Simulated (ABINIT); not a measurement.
# SnS2 (P-3m1): changed settings of a GW run in ABINIT

Aim: change inputs of a GW run on SnS2 (P-3m1) and see what moves.

Calculated with ABINIT 10.8.3; PBE and many-body steps on it, plane waves.

Most raw output is cut from this account.

## (1) Set-up

It takes space group P-3m1 (No. 164, trigonal). Conventional cell: a = 3.646 Å, b = 3.646 Å, c = 5.893 Å, α = 90.00°, β = 90.00°, γ = 120.00°. Nearest to Sn lie 6 S at 2.58 Å. S has 3 Sn at 2.58 Å nearest. Farther neighbours and most contacts between anions are not listed.

 The runs that relaxed it are not among those shown.

## (2) Screening, 3×3×2 mesh, 107 bands, screening to 136.1 eV

This step: ABINIT 10.8.3; RPA screening on PBE, plane waves, norm-conserving pseudopotentials.

The RPA dielectric matrix is built and inverted for each q.

File run.abi:

```
acell 3*1.0 Angstrom
rprim 
  3.645599877581 0.000000028408 0.000000000000
  -1.822799963392 3.157182091815 0.000000000000
  0.000000000000 0.000000000000 5.893400000000
ntypat 2
znucl 50 16
natom 3
typat 1 2 2
xred 
  0.000000000000 -0.000000000000 0.000000000000
  0.333333333333 0.666666666667 0.252241545386
  0.666666666667 0.333333333333 0.747758454614
pp_dirpath "pseudos"
pseudos "Sn.upf, S.upf"
ecut 38
ngkpt 3 3 2
nshiftk 1
shiftk 0 0 0
kptopt 1
chksymbreak 0
istwfk *1
occopt 1
irdwfk 1
optdriver 3
nband 107
ecuteps 5
inclvkb 2
awtr 1
symchi 1
indata_prefix "in"
outdata_prefix "out"
tmpdata_prefix "tmp"
```

Launch:

```bash
$ OMP_NUM_THREADS=1 mpirun -n 4 abinit run.abi > log
```

The job ended after 31 s (4 MPI ranks of Intel Xeon Platinum 8259CL at 2.50GHz (Skylake/Cascade Lake), shared host; peak memory 0.77 GiB).

This step gave:

* ε∞ with local fields, on this mesh, along the program's q direction: 11.37
* the same without local fields: 13.25
* plasma frequency: 26.29 eV
* plane waves in the screening matrix: 251

Local fields lower ε∞ by 14 %. On a Γ-centred mesh this coarse the value itself is usually too large, while a short band sum pulls it down.

## (3) Base

The self-energy is evaluated for the states that the input lists, and the levels follow from it, in one-shot runs by the linearised quasiparticle equation.

This step: G0W0 on PBE, plane waves, norm-conserving pseudopotentials.

run.abi: that of step 2 with these lines changed.

```diff
@@ -24,8 +24,17 @@
 irdwfk 1
-optdriver 3
+optdriver 4
 nband 107
+gwcalctyp 0
+ecutsigx 38
+symsigma 1
+nkptgw 2
+kptgw 
+  0.0000000000 0.0000000000 0.0000000000
+  0.3333333333 0.0000000000 0.5000000000
+bdgw 
+  15 19
+  16 19
 ecuteps 5
-inclvkb 2
-awtr 1
-symchi 1
+irdscr 1
+ppmodel 1
 indata_prefix "in"
```

The job ended after 17 s (4 MPI ranks; peak memory 0.74 GiB; 67 s of CPU time).

This step gave:

```yaml
g0w0_gap_on_the_points_computed: 2.743 eV
starting_gap_on_the_mesh: 1.876 eV
k_of_the_valence_top: 0, 0, 0
k_of_the_conduction_bottom: 0.3333, 0, 0.5
z_at_the_valence_top: 0.771
z_at_the_conduction_bottom: 0.795
least_direct_g0w0_gap_on_the_computed_points: 2.812 eV
```

The gap on the mesh goes from 1.88 eV to 2.74 eV, a correction of +0.87 eV.

## (4) Smaller part of the screening matrix

run.abi: that of step 3 with these lines changed.

```diff
@@ -36,3 +36,3 @@
   16 19
-ecuteps 5
+ecuteps 1.2
 irdscr 1
```

Elapsed: 6.3 s, on 4 MPI ranks; peak memory 0.54 GiB; 24 s of CPU time.

This step gave:

```yaml
g0w0_gap_on_the_points_computed: 2.598 eV
starting_gap_on_the_mesh: 1.876 eV
k_of_the_valence_top: 0, 0, 0
k_of_the_conduction_bottom: 0.3333, 0, 0.5
z_at_the_valence_top: 0.79
z_at_the_conduction_bottom: 0.808
least_direct_g0w0_gap_on_the_computed_points: 2.654 eV
```

## (5) Exchange cutoff

run.abi: that of step 4 with these lines changed.

```diff
@@ -27,3 +27,3 @@
 gwcalctyp 0
-ecutsigx 38
+ecutsigx 5.7
 symsigma 1
@@ -36,3 +36,3 @@
   16 19
-ecuteps 1.2
+ecuteps 5
 irdscr 1
```

It took 16 s on 4 MPI ranks; peak memory 0.72 GiB; 62 s of CPU time.

Numbers from this step:

- G0W0 gap on the points computed: 3.129 eV
- starting gap on the mesh: 1.876 eV
- k of the valence top: 0, 0, 0
- k of the conduction bottom: 0.3333, 0, 0.5
- Z at the valence top: 0.771
- Z at the conduction bottom: 0.795
- least direct G0W0 gap on the computed points: 3.215 eV

## (6) Scissors in G

run.abi: that of step 5 with these lines changed.

```diff
@@ -27,3 +27,3 @@
 gwcalctyp 0
-ecutsigx 5.7
+ecutsigx 38
 symsigma 1
@@ -39,2 +39,3 @@
 ppmodel 1
+mbpt_sciss 0.5 eV
 indata_prefix "in"
```

Wall time 18 s (4 MPI ranks); peak memory 0.74 GiB; 72 s of CPU time.

Numbers from this step:

```
G0W0 gap on the points computed              : 2.791 eV
starting gap on the mesh                     : 1.876 eV
k of the valence top                         : 0, 0, 0
k of the conduction bottom                   : 0.3333, 0, 0.5
Z at the valence top                         : 0.772
Z at the conduction bottom                   : 0.796
least direct G0W0 gap on the computed points : 2.862 eV
```

## (7) Broadening of the poles

run.abi: that of step 6 with these lines changed.

```diff
@@ -39,3 +39,3 @@
 ppmodel 1
-mbpt_sciss 0.5 eV
+zcut 0.01 eV
 indata_prefix "in"
```

Wall time 14 s (4 MPI ranks); peak memory 0.74 GiB.

This step gave:

* G0W0 gap on the points computed: 2.743 eV
* starting gap on the mesh: 1.876 eV
* k of the valence top: 0, 0, 0
* k of the conduction bottom: 0.3333, 0, 0.5
* least direct G0W0 gap on the computed points: 2.812 eV

Against G0W0 in ABINIT (3×3×2 mesh, 107 bands, screening to 136.1 eV, Godby-Needs plasmon pole), the gap moves by +0.000 eV.

## (8) Screening cutoff above the file's

run.abi: that of step 7 with these lines changed.

```diff
@@ -36,6 +36,5 @@
   16 19
-ecuteps 5
+ecuteps 20
 irdscr 1
 ppmodel 1
-zcut 0.01 eV
 indata_prefix "in"
```

Run time: 18 s. Hardware: 4 MPI ranks; peak memory 0.74 GiB; 70 s of CPU time.

The run ended normally, though the input holds a fault or crude settings.

The fault put into this input: screening cutoff above the file's. It printed a gap of 2.74 eV, the value of the sound run: the program fell back on what its files hold, so an unchanged gap is no proof of convergence.

## (9) Another k mesh than the file's

run.abi: that of step 8 with these lines changed.

```diff
@@ -16,3 +16,3 @@
 ecut 38
-ngkpt 3 3 2
+ngkpt 4 4 3
 nshiftk 1
@@ -36,3 +36,3 @@
   16 19
-ecuteps 20
+ecuteps 5
 irdscr 1
```

Elapsed: 2.9 s, on 4 MPI ranks; peak memory 0.06 GiB.

The run stopped with an error after 2.9 s.

The program's words: Cannot continue, basic dimensions/parameters reported in the header do not agree with input file. Check consistency between the content of the WFK external file and the input file.

The fault put into this input: another k mesh than the file's.

## (10) The runs together

Times are wall times on 4 MPI ranks of Intel Xeon Platinum 8259CL at 2.50GHz (Skylake/Cascade Lake), shared host, good to a factor of about two. A run's time includes the screening step that it read.

```csv
run,mesh,bands,screening cutoff (eV),DFT gap (eV),gap on the mesh (eV),direct (eV),ε∞ used,time
base,3×3×2,107,136.1,1.876,2.743,2.812,11.37,48 s
smaller part of the screening matrix,3×3×2,107,32.7,1.876,2.598,2.654,11.37,38 s
exchange cutoff,3×3×2,107,136.1,1.876,3.129,3.215,11.37,47 s
scissors in G,3×3×2,107,136.1,1.876,2.791,2.862,11.37,50 s
broadening of the poles,3×3×2,107,136.1,1.876,2.743,2.812,11.37,45 s
```

## (11) Summary of results

```yaml
base: 2.743 eV
smaller_part_of_the_screening_matrix: 2.598 eV
exchange_cutoff: 3.129 eV
scissors_in_g: 2.791 eV
broadening_of_the_poles: 2.743 eV
known_limits: not at the basis limit; no spin-orbit coupling; coarse k mesh
```

What this shows: Smaller part of the screening matrix: −0.145 eV against base (keys changed: ecuteps). Exchange cutoff: +0.386 eV against base (keys changed: ecutsigx). Scissors in G: +0.048 eV against base (keys changed: mbpt_sciss). Broadening of the poles: no change against base (keys changed: zcut). Bands and cutoff are finite, so the gap is not at the basis limit. The miss can reach some tenths of an eV and take either sign; the mesh is an error of its own. In the G0W0 runs levels were corrected at 2 k points alone, so a gap called «on the mesh» is the least over those, and an edge elsewhere would be missed. The 3×3×2 mesh is coarse for this cell, which bears on the long-range parts of exchange and screening. The many-body steps are scalar-relativistic: spin-orbit coupling is not in them.

[Paths, hosts, dates, memory and timing lines, banners, echoed tables and standing remarks are left out of the program output.]

[Logs are printed without paths, hosts, clocks, repeated set-up lines and the standing remarks that a program may print on its own settings, such as how far it seeks lower states.]

[Runs of the session that timed out or met a known fault of the program may be left out.]

[Hosts, paths, dates, database ids (printed as entryN), source tags and the programs' standing remarks are cut or masked in the printed files.]

[G0W0 gaps are taken among the corrected bands and points alone; a level outside them can change the order at an edge.]

[Where the unnamed code stands beside ABINIT at settings called matched, ABINIT's density can come from a denser mesh and the files from another edition; pairs whose starting gaps differed by over 0.03 eV were left out, so agreement reads better than it is.]
